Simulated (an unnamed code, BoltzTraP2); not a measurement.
## Cu2O (Cuprite): band edges, effective masses and transport

Aim: where do the bands of Cu2O (Cuprite) have their extrema, how heavy are electrons and holes, and what Seebeck coefficient follows?

Main program and level: unnamed code; DFT PBEsol, scalar-relativistic, plane waves, PAW.

**What experiment says.**

For Cu2O, cuprite (literature value for bulk), “Importance of surface oxygen vacancies for ultrafast hot carrier relaxation and transport in Cu2O” (2021, arxiv:2103.03167) quotes earlier work: band gap (direct band gap, experimental column) 2.17 eV.

“Magneto-absorption spectra of hydrogen-like yellow exciton series in cuprous oxide: excitons in strong magnetic fields” (2018, pmc:5959916) reports for Cu2O, cuprite, by magneto-absorption up to 32 T with exciton level fit (floating-zone single crystal, polished 40 um platelet, [100] orientation, 1.2 K): effective mass (electron, lowest conduction band at Gamma, in m0) 1 m0 [Model-dependent fit of exciton levels in magnetic field; may include polaronic enhancement].

The database entry behind the starting cell differs from later determinations by our own check (0.1 to 0.3 % short, probably kX units), so it need not match the best structure at ambient conditions.

### 1. The structure

It takes space group Pn-3m (No. 224, cubic). Conventional cell: a = 4.260 Å, b = 4.260 Å, c = 4.260 Å, α = 90.00°, β = 90.00°, γ = 90.00°. Cu has 2 O at 1.84 Å nearest. O has 4 Cu at 1.84 Å nearest. Farther neighbours and most contacts between anions are not listed.

### 2. A first look on a coarse mesh

A coarse mesh with broad smearing shows cheaply whether there is a gap and how far the cell is from rest. The later settings follow from it.

input.yaml reads:

```yaml
crystal:
  lattice:
    - [4.26, 0.0, 0.0]
    - [0.0, 4.26, 0.0]
    - [0.0, 0.0, 4.26]
  atoms:
    - { symbol: Cu, position: [0.25, 0.25, 0.25] }
    - { symbol: Cu, position: [0.25, 0.75, 0.75] }
    - { symbol: Cu, position: [0.75, 0.75, 0.25] }
    - { symbol: Cu, position: [0.75, 0.25, 0.75] }
    - { symbol: O, position: [0.0, 0.0, 0.0] }
    - { symbol: O, position: [0.5, 0.5, 0.5] }
kpoints:
  mp_grid: { grid: [4, 4, 4] }
hamiltonian:
  xc: pbesol
scf:
  occupations: { method: gaussian, width: 0.05 }
output:
  forces: true
  stress: true
  eigenvalues: true
```

Launch:

```bash
$ dft run input.yaml --threads 4 --pin off --max-ram 9216MiB --backend cpu --events-out ev --progress --plain --runs-dir out
```

Numbers of over 12 decimals in the logs are rounded to 6 here.

What it wrote:

```text
Engine: dft, aarch64-unknown-linux-gnu
Pseudopotentials: kind: paw
Pseudopotential: Cu, paw, valence charge 19, recommended cutoff 420 eV (normal), Cu.paw
Pseudopotential: O, paw, valence charge 6, recommended cutoff 420 eV (normal), O.paw
Functional definition: PBEsol
  exchange = pbesol_x
  correlation = pbesol_c
Crystal: 6 atoms, lattice volume = 77.309 Å³
Basis set: ecut = 420 eV, 1503 PW (Γ), exchange–correlation on 60×60×60 points (8 copies of the dense FFT grid, shifted against one another)
Bands: 53, of which v1, the nominal top of the filled ones, is band 44 counted from 1 (43 counted from 0)
Symmetry: 48 space group operations
Space group: Pn-3m (ITA 224), of the structure as read, at distance tolerance 4.3e-5 Å
k-points: 10 of 64
Non-local potential: Cu, projectors of the file, l = 0: 3, l = 1: 2, l = 2: 3, l = 3: 1
Non-local potential: O, projectors of the file, l = 0: 2, l = 1: 2, l = 2: 1
PAW form: soft (Blöchl's): semilocal exchange-correlation on the pseudo side does not see the compensation charge
PAW frozen core: Cu, regenerated for the run's functional, and the local potential with it (the file was generated under x = pbe(κ = 0.804, μ = 0.219515), c = pbe(β = 0.066725))
PAW frozen core: O, regenerated for the run's functional, and the local potential with it (the file was generated under x = pbe(κ = 0.804, μ = 0.219515), c = pbe(β = 0.066725))
PAW one-centre angular grid: Cu, 590 points (default); XC on 64 Gauss nodes
PAW one-centre angular grid: O, 110 points (default); XC on 64 Gauss nodes
Initial density: superposition of atomic densities (neutral atoms: chi_scale 0, normalization atom), corrected by the library's trained network
Initial wavefunctions: pseudopotential atomic-orbital guess
Functional: x = pbesol(κ = 0.804, μ = 0.123457), c = pbesol(β = 0.046)
SCF iter   1: F=—  HF=-27473.957102 eV  |F-HF|=—  |Δ(HF+E_count)|=         —  Δρ=1.93e-2  dr2=1.88e-1  ethr=1.77e-3  ⟨swp⟩=6.3  Hψ=1954  notcnv=0  defer=2
preconditioner: auto → Resta (q_TF=auto, 2.788 Å⁻¹)  ε∞=11.2  [insulator: Δε(μ)=0.493 eV  Ē_g=9.890 eV  σ=0.050 eV  W_gap=1.00  n_scr=26 (ndim 8)  ℏωp=31.6 eV  f_vac=0.023  D(μ)=0.00/eV (n_scr^D=0)  ε∞_Penn≈11.2]
SCF iter   2: F=—  HF=-27473.925716 eV  |F-HF|=—  |Δ(HF+E_count)|=   3.14e-2  Δρ=9.33e-3  dr2=3.49e-2  ethr=2.14e-4  ⟨swp⟩=2.1  Hψ=940  notcnv=0  defer=30
SCF iter   3: F=—  HF=-27473.912775 eV  |F-HF|=—  |Δ(HF+E_count)|=   1.29e-2  Δρ=3.86e-3  dr2=7.64e-3  ethr=3.97e-5  ⟨swp⟩=2.0  Hψ=890  notcnv=0  defer=20
automatic band count: iteration 3 solves 52 bands in place of 53: the levels show a gap, and the empty bands left out lie too high to hold charge; the band table lists the bands solved (type scf.n_extra_bands for more)
SCF iter   4: F=—  HF=-27473.911555 eV  |F-HF|=—  |Δ(HF+E_count)|=   1.22e-3  Δρ=1.33e-3  dr2=1.16e-3  ethr=8.69e-6  ⟨swp⟩=1.9  Hψ=591  notcnv=0  defer=20
SCF iter   5: F=—  HF=-27473.911382 eV  |F-HF|=—  |Δ(HF+E_count)|=   1.74e-4  Δρ=3.64e-4  dr2=6.00e-5  ethr=1.32e-6  ⟨swp⟩=2.2  Hψ=670  notcnv=0  defer=20
SCF iter   6: F=—  HF=-27473.911310 eV  |F-HF|=—  |Δ(HF+E_count)|=   7.17e-5  Δρ=8.28e-5  dr2=4.67e-6  ethr=6.82e-8  ⟨swp⟩=2.1  Hψ=752  notcnv=0  defer=20
SCF iter   7: F=—  HF=-27473.911310 eV  |F-HF|=—  |Δ(HF+E_count)|=   1.02e-9  Δρ=3.73e-5  dr2=8.78e-7  ethr=5.30e-9  ⟨swp⟩=1.0  Hψ=500  notcnv=0  defer=20
SCF iter   8: F=-27473.911310 eV  HF=-27473.911310 eV  |F-HF|=8.44e-10  |Δ(HF+E_count)|=   1.57e-8  Δρ=2.65e-6  dr2=5.29e-9  ethr=1.14e-10  ⟨swp⟩=6.3  Hψ=2075  notcnv=0
SCF 1 converged in 8 iterations: F = -27473.911310 eV  dr2 = 5.29e-9
  greatest PAW one-centre occupation: 1.000 electrons in one spin orbital (limit 2), on the Cu atom at site 3 (counted from 0), in its partial waves of l = 0
SCF converged after 8 iterations
Free energy (F): -27473.911310 eV
Harris-Foulkes:  -27473.911310 eV  (|F-HF|=8.44e-10)
Internal energy: -27473.911310 eV  (E = F + TS)
E sigma→0 (E₀):  -27473.911310 eV
Fermi energy:    11.086055 eV
--- Per-component energies (eV) ---
  E_band       = -1838.997929
  E_kinetic    = 1543.218303
  E_local      = -19733.883710  (includes V_loc(G=0)·N_el)
  E_nonlocal   = 1684.478092
  E_hartree    = 8599.727315
  E_xc         = -493.692420
  E_vxc        = -637.853845  (∫ρ·V_xc dr)
  E_paw        = -6824.401070  (= ΣΔE_a)
  E_vpaw       = -1894.423071  (= ΣTr[D̂ρ^β])
  E_aug_tail   = 0.005946  (compensation charges beyond the density's cutoff)
  E_ewald      = -12250.259150
  E_core_change = 0.895385  (= ΣΔE_core)
  E_smearing   = -0.000000  (= −TS)
  E_closure    = 0.000000  (closes the sum)
  Σ components = -27473.911310   (vs F -27473.911310, Δ=0.00e0)
--- Forces (eV/Å), atoms counted from 1 ---
  atom   1  Cu     0.00000000    -0.00000000    -0.00000000
  atom   2  Cu     0.00000000     0.00000000    -0.00000000
  atom   3  Cu     0.00000000    -0.00000000     0.00000000
  atom   4  Cu     0.00000000    -0.00000000     0.00000000
  atom   5  O      0.00000000     0.00000000     0.00000000
  atom   6  O      0.00000000     0.00000000     0.00000000
  max |Σ_I F_I| component: 2.31e-18 eV/Å
--- Stress (GPa, compression-positive) ---
       -3.119000       0.000000       0.000000
        0.000000      -3.119000       0.000000
        0.000000       0.000000      -3.119000
  P = ⅓ Tr σ = -3.1190 GPa (-31.190 kbar)
--- Band table (eV; the first three rows and the last of 10) ---
  k-point 0: bands = [... 40 lower, 9.2833, 10.8342, 10.8342, 10.8342, 11.3325, 11.9740, 11.9740, 18.6966, ... 4 higher]
  k-point 1: bands = [... 40 lower, 9.2872, 9.4490, 10.6824, 10.6824, 11.8588, 12.9015, 13.3768, 17.7457, ... 4 higher]
  k-point 2: bands = [... 40 lower, 9.6414, 9.6414, 10.4314, 10.4314, 13.0544, 13.0544, 14.9880, 14.9880, ... 4 higher]
  k-point 9: bands = [... 40 lower, 9.8274, 10.2662, 10.2662, 10.2662, 13.1973, 13.1973, 13.1973, 15.6722, ... 4 higher]
```

The job ended after 0.92 s (4 threads of Arm Neoverse V1, shared host; peak memory 0.42 GiB).

A gap read on the k-mesh alone can miss the band edges.

This step gave:

```
free energy                         : -27473.9113 eV
pressure                            : -3.119 GPa
energy per atom                     : -4578.9852 eV
volume per atom                     : 12.88 Å³
VBM k                               : 0, 0, 0
CBM k                               : 0, 0, 0
gap on the ground-state mesh        : 0.4982 eV
direct gap on the ground-state mesh : 0.4982 eV
```

The cell starts stretched (-3.1 GPa), and the mesh shows a gap of 0.50 eV.

### 3. The cell as tabulated

The cell keeps its given size, so that the results do not carry the functional's error in volume. Symmetry or small forces leave the ions in place.

input.yaml: that of step 2 with these lines changed.

```diff
@@ -13,3 +13,3 @@
 kpoints:
-  mp_grid: { grid: [4, 4, 4] }
+  mp_grid: { grid: [8, 8, 8] }
 hamiltonian:
@@ -17,3 +17,3 @@
 scf:
-  occupations: { method: gaussian, width: 0.05 }
+  occupations: { method: gaussian, width: 0.02 }
 output:
@@ -22 +22,2 @@
   eigenvalues: true
+  populations: true
```

What it wrote:

```text
[...]
Crystal: 6 atoms, lattice volume = 77.309 Å³
Basis set: ecut = 420 eV, 1503 PW (Γ), exchange–correlation on 60×60×60 points (8 copies of the dense FFT grid, shifted against one another)
Bands: 53, of which v1, the nominal top of the filled ones, is band 44 counted from 1 (43 counted from 0)
Symmetry: 48 space group operations
[...]
k-points: 35 of 512
[...]
SCF iter   1: F=—  HF=-27473.972957 eV  |F-HF|=—  |Δ(HF+E_count)|=         —  Δρ=1.99e-2  dr2=2.02e-1  ethr=1.77e-3  ⟨swp⟩=6.3  Hψ=6410  notcnv=0  defer=2
[...]
SCF iter   8: F=-27473.924407 eV  HF=-27473.924407 eV  |F-HF|=1.39e-9  |Δ(HF+E_count)|=   1.90e-9  Δρ=2.89e-6  dr2=5.70e-9  ethr=1.14e-10  ⟨swp⟩=7.2  Hψ=7561  notcnv=0
SCF 1 converged in 8 iterations: F = -27473.924407 eV  dr2 = 5.70e-9
[...]
SCF converged after 8 iterations
Free energy (F): -27473.924407 eV
[...]
Internal energy: -27473.924407 eV  (E = F + TS)
E sigma→0 (E₀):  -27473.924407 eV
Fermi energy:    11.076296 eV
[...]
--- Stress (GPa, compression-positive) ---
       -3.272253       0.000000       0.000000
        0.000000      -3.272253       0.000000
        0.000000       0.000000      -3.272253
  P = ⅓ Tr σ = -3.2723 GPa (-32.723 kbar)
--- Band table (eV; the first three rows and the last of 35) ---
  k-point 0: bands = [... 40 lower, 9.2783, 10.8268, 10.8268, 10.8268, 11.3249, 11.9741, 11.9741, 18.6929, ... 5 higher]
  k-point 1: bands = [... 40 lower, 9.2628, 10.2217, 10.7875, 10.7875, 11.4615, 12.2315, 12.6229, 18.3580, ... 5 higher]
  k-point 2: bands = [... 40 lower, 9.2802, 9.4441, 10.6749, 10.6749, 11.8516, 12.9010, 13.3723, 17.7453, ... 5 higher]
  k-point 34: bands = [... 40 lower, 9.8188, 10.2600, 10.2600, 10.2600, 13.1954, 13.1954, 13.1954, 15.6672, ... 5 higher]
--- Löwdin populations: 6 sites ---
  site symbol       q [e]
     0     Cu     18.4472
     1     Cu     18.4472
     2     Cu     18.4472
     3     Cu     18.4472
     4      O      6.9160
     5      O      6.9160
  spilling = 0.004311 (of n_electrons = 88.000000)
```

Elapsed: 2.9 s, on 4 threads; peak memory 0.49 GiB.

Numbers from this step:

* free energy: -27473.9244 eV
* pressure: -3.272 GPa
* energy per atom: -4578.9874 eV

At this level the gap is 0.50 eV on the k-mesh of the self-consistent run, which can miss the band edges.

### 4. Band mesh and path

A mesh of 12×12×12 points at fixed density shows where the extrema lie and feeds the interpolation.

input.yaml, the sections that differ from step 3:

```yaml
kpoints:
  mp_grid: { grid: [8, 8, 8] }
  band_path:
    path:
      - [[0.0, 0.0, 0.0], [0.0, 0.5, 0.0], [0.5, 0.5, 0.0], [0.0, 0.0, 0.0], [0.5, 0.5, 0.5], [0.0, 0.5, 0.0]]
      - [[0.5, 0.5, 0.5], [0.5, 0.5, 0.0]]
    npoints: 8
scf:
  occupations: { method: gaussian, width: 0.01 }
  n_extra_bands: 12
output:
  eigenvalues: true
  boltztrap: { nscf_kmesh: [12, 12, 12] }
checkpoint:
  read: start.run
  write: ck
  compress: false
  write_wavefunctions: false
  write_every: 100000
# crystal, hamiltonian: as in step 3
```

What it wrote:

```text
Warning: checkpoint.read: basis.xc_grid differs: saved 2, current 1 (points along each axis for each point of the dense box; where the key is left out runs that use forces, runs that use the stress, dielectric runs by a finite field, finite-displacement phonons, runs of phonons.displacement_patterns under a GGA or a meta-GGA, phonons by method: dfpt, dielectric runs by the response, runs on support functions, runs on [...]
[...]
Crystal: 6 atoms, lattice volume = 77.309 Å³
Basis set: ecut = 420 eV, 1503 PW (Γ)
Bands: 56, of which v1, the nominal top of the filled ones, is band 44 counted from 1 (43 counted from 0)
Symmetry: 48 space group operations
[...]
k-points: 35 of 512
[...]
iter 1 solved again at ethr=9.36e-8 eV; its pass at ethr=3.10e-3 eV (dr2=8.23e-5 eV) is discarded
SCF iter   1: F=—  HF=-27473.924413 eV  |F-HF|=—  |Δ(HF+E_count)|=         —  Δρ=2.89e-6  dr2=5.84e-9  ethr=9.36e-8  ⟨swp⟩=3.1  Hψ=12229  notcnv=0
eigensolver tolerance schedule: the retry pair's looser diagonalisation over-reported the residual by 14107.21 of it (diagonalisation noise at 0.74 of the residual, at the tolerance the schedule requests for it); recorded, not acted on — ethr = c·dr2/N_el stays at c = 1.0e-1
[...]
SCF iter   2: F=-27473.924413 eV  HF=-27473.924413 eV  |F-HF|=8.69e-10  |Δ(HF+E_count)|=   5.67e-8  Δρ=3.72e-6  dr2=5.11e-9  ethr=6.63e-12  ⟨swp⟩=4.6  Hψ=6008  notcnv=0
SCF 1 converged in 2 iterations: F = -27473.924413 eV  dr2 = 5.11e-9
[...]
NSCF: frozen V_eff on 50 k-points
[...]
SCF converged after 2 iterations
Free energy (F): -27473.924413 eV
[...]
Internal energy: -27473.924413 eV  (E = F + TS)
E sigma→0 (E₀):  -27473.924413 eV
Fermi energy:    11.075928 eV
[...]
--- Band table (eV; the first three rows and the last of 35) ---
  k-point 0: bands = [... 40 lower, 9.2783, 10.8267, 10.8267, 10.8267, 11.3249, 11.9741, 11.9741, 18.6929, ... 8 higher]
  k-point 1: bands = [... 40 lower, 9.2628, 10.2216, 10.7874, 10.7874, 11.4615, 12.2315, 12.6229, 18.3580, ... 8 higher]
  k-point 2: bands = [... 40 lower, 9.2802, 9.4440, 10.6748, 10.6748, 11.8516, 12.9010, 13.3723, 17.7453, ... 8 higher]
  k-point 34: bands = [... 40 lower, 9.8188, 10.2599, 10.2599, 10.2599, 13.1954, 13.1954, 13.1954, 15.6672, ... 8 higher]
```

The job ended after 6.3 s (4 threads; peak memory 0.49 GiB; 24 s of CPU time).

The electronic bands at the labelled points (eV, zero at the Fermi level of the run; v1 is the highest filled band, c1 the lowest empty one):

| point | v4 | v3 | v2 | v1 | c1 | c2 | c3 | c4 |
| --- | --- | --- | --- | --- | --- | --- | --- | --- |
| Γ | -1.80 | -0.25 | -0.25 | -0.25 | 0.25 | 0.90 | 0.90 | 7.62 |
| halfway | -1.80 | -1.63 | -0.40 | -0.40 | 0.78 | 1.82 | 2.30 | 6.67 |
| X | -1.44 | -1.44 | -0.65 | -0.65 | 1.97 | 1.97 | 3.91 | 3.91 |
| halfway | -1.49 | -1.49 | -0.80 | -0.80 | 1.94 | 1.94 | 3.60 | 3.60 |
| M | -1.46 | -1.46 | -0.91 | -0.91 | 1.60 | 1.60 | 3.56 | 3.56 |
| halfway | -1.74 | -1.50 | -0.83 | -0.53 | 1.18 | 2.23 | 2.87 | 5.08 |
| Γ | -1.80 | -0.25 | -0.25 | -0.25 | 0.25 | 0.90 | 0.90 | 7.62 |
| halfway | -1.74 | -1.11 | -1.11 | -0.73 | 1.57 | 2.85 | 2.85 | 4.29 |
| R | -1.26 | -0.82 | -0.82 | -0.82 | 2.12 | 2.12 | 2.12 | 4.59 |
| halfway | -1.52 | -1.34 | -0.96 | -0.82 | 2.01 | 2.61 | 2.76 | 4.20 |
| X | -1.44 | -1.44 | -0.65 | -0.65 | 1.97 | 1.97 | 3.91 | 3.91 |
| jump to R | -1.26 | -0.82 | -0.82 | -0.82 | 2.12 | 2.12 | 2.12 | 4.59 |
| halfway | -1.20 | -1.20 | -1.12 | -0.85 | 1.46 | 2.98 | 2.98 | 3.18 |
| M | -1.46 | -1.46 | -0.91 | -0.91 | 1.60 | 1.60 | 3.56 | 3.56 |

On this path the gap is direct, 0.50 eV, with the valence top at Γ and the conduction bottom at Γ.

### 5. Curvature at the band edges

The curvature is taken from levels at small steps around each extremum, in 13 directions and at two step lengths.

input.yaml, the sections that differ from step 4:

```yaml
kpoints:
  mp_grid: { grid: [8, 8, 8] }
output:
  eigenvalues: true
  eigenstates:
    kpoints:
      - [0.0, 0.0, 0.0]
      - [0.005424, 0.0, 0.0]
      - [0.0, 0.005424, 0.0]
      - [0.0, 0.0, 0.005424]
      - [0.003835348, 0.003835348, 0.0]
      - [0.003835348, -0.003835348, 0.0]
      - [0.003835348, 0.0, 0.003835348]
      - [0.003835348, 0.0, -0.003835348]
      [... 151 more points cut here ...]
# crystal, hamiltonian, scf, checkpoint: as in step 4
```

What it wrote:

```text
[...]
Crystal: 6 atoms, lattice volume = 77.309 Å³
Basis set: ecut = 420 eV, 1503 PW (Γ)
Bands: 56, of which v1, the nominal top of the filled ones, is band 44 counted from 1 (43 counted from 0)
Symmetry: 48 space group operations
[...]
k-points: 35 of 512
[...]
SCF iter   2: F=-27473.924413 eV  HF=-27473.924413 eV  |F-HF|=8.69e-10  |Δ(HF+E_count)|=   5.67e-8  Δρ=3.72e-6  dr2=5.11e-9  ethr=6.63e-12  ⟨swp⟩=4.6  Hψ=6008  notcnv=0
SCF 1 converged in 2 iterations: F = -27473.924413 eV  dr2 = 5.11e-9
[...]
SCF converged after 2 iterations
Free energy (F): -27473.924413 eV
[...]
Internal energy: -27473.924413 eV  (E = F + TS)
E sigma→0 (E₀):  -27473.924413 eV
Fermi energy:    11.075928 eV
[...]
--- Band table (eV; the first three rows and the last of 35) ---
  k-point 0: bands = [... 40 lower, 9.2783, 10.8267, 10.8267, 10.8267, 11.3249, 11.9741, 11.9741, 18.6929, ... 8 higher]
  k-point 1: bands = [... 40 lower, 9.2628, 10.2216, 10.7874, 10.7874, 11.4615, 12.2315, 12.6229, 18.3580, ... 8 higher]
  k-point 2: bands = [... 40 lower, 9.2802, 9.4440, 10.6748, 10.6748, 11.8516, 12.9010, 13.3723, 17.7453, ... 8 higher]
  k-point 34: bands = [... 40 lower, 9.8188, 10.2599, 10.2599, 10.2599, 13.1954, 13.1954, 13.1954, 15.6672, ... 8 higher]
```

Run time: 8.7 s. Hardware: 4 threads; peak memory 0.61 GiB.

This step gave:

```yaml
gap: 0.4982 eV
least_direct_gap_at_the_extrema: 0.4982 eV
```

Principal masses from central differences at 0.008 and 0.03 1/Å; none where several bands meet, where no mass tensor could be fitted or where the gap at the point is too small for a parabola. Band extrema:

```csv
band,point,k1,k2,k3,valleys in the zone,degeneracy,E - E_VBM (eV),direct gap there (eV),m1 (m_e),m2 (m_e),m3 (m_e),DOS mass of one valley (m_e),conductivity mass (m_e),non-parabolicity (1/eV)
conduction,Γ,0,0,0,1,1,0.4982,0.4982,0.94,0.94,0.94,0.94,0.94,-
valence,Γ,0,0,0,1,3,0,0.4982,-,-,-,-,-,-
valence,R,-0.5,-0.5,-0.5,1,3,-0.5668,2.936,-,-,-,-,-,-
```

Cartesian directions of the cell. Directional masses, by row:

```csv
band,point,branch from the edge,offset from the edge (eV),m along 100 (m_e),m along 010 (m_e),m along 001 (m_e),m along 110 (m_e),m along 101 (m_e),m along 011 (m_e),m along 111 (m_e)
conduction,Γ,1,0,0.94,0.94,0.94,0.94,0.94,0.94,0.94
valence,Γ,1,0,3.27,3.27,3.27,3.27,3.27,3.27,3.04
valence,Γ,2,0,3.27,3.27,3.27,0.459,0.459,0.459,0.25
valence,Γ,3,0,0.13,0.13,0.13,0.171,0.171,0.171,0.25
valence,R,1,0,12.2,12.2,12.2,15.6,15.6,15.6,2.28
valence,R,2,0,0.838,0.838,0.838,0.834,0.834,0.834,2.28
valence,R,3,0,0.838,0.838,0.838,0.824,0.824,0.824,0.628
```

The band alignment (eV, zero at the valence-band maximum):

|  | energy (eV) |
| --- | --- |
| conduction Γ | 0.50 |
| valence Γ | 0.00 |
| valence Γ | 0.00 |
| valence Γ | 0.00 |
| valence R | -0.57 |
| valence R | -0.57 |
| valence R | -0.57 |

The refined gap is 0.498 eV, within a few meV of the value on the ground-state mesh. The valence top is threefold here, which spin–orbit coupling would split.

(Continued in part 2 of 3.)

[Launcher and loader lines and one remark on files are left out of these logs.]

[Logs are printed without paths, hosts, clocks, repeated set-up lines and the standing remarks that a program may print on its own settings, such as how far it seeks lower states.]

[Hosts, paths, dates, database ids (printed as entryN), source tags and the programs' standing remarks are cut or masked in the printed files.]
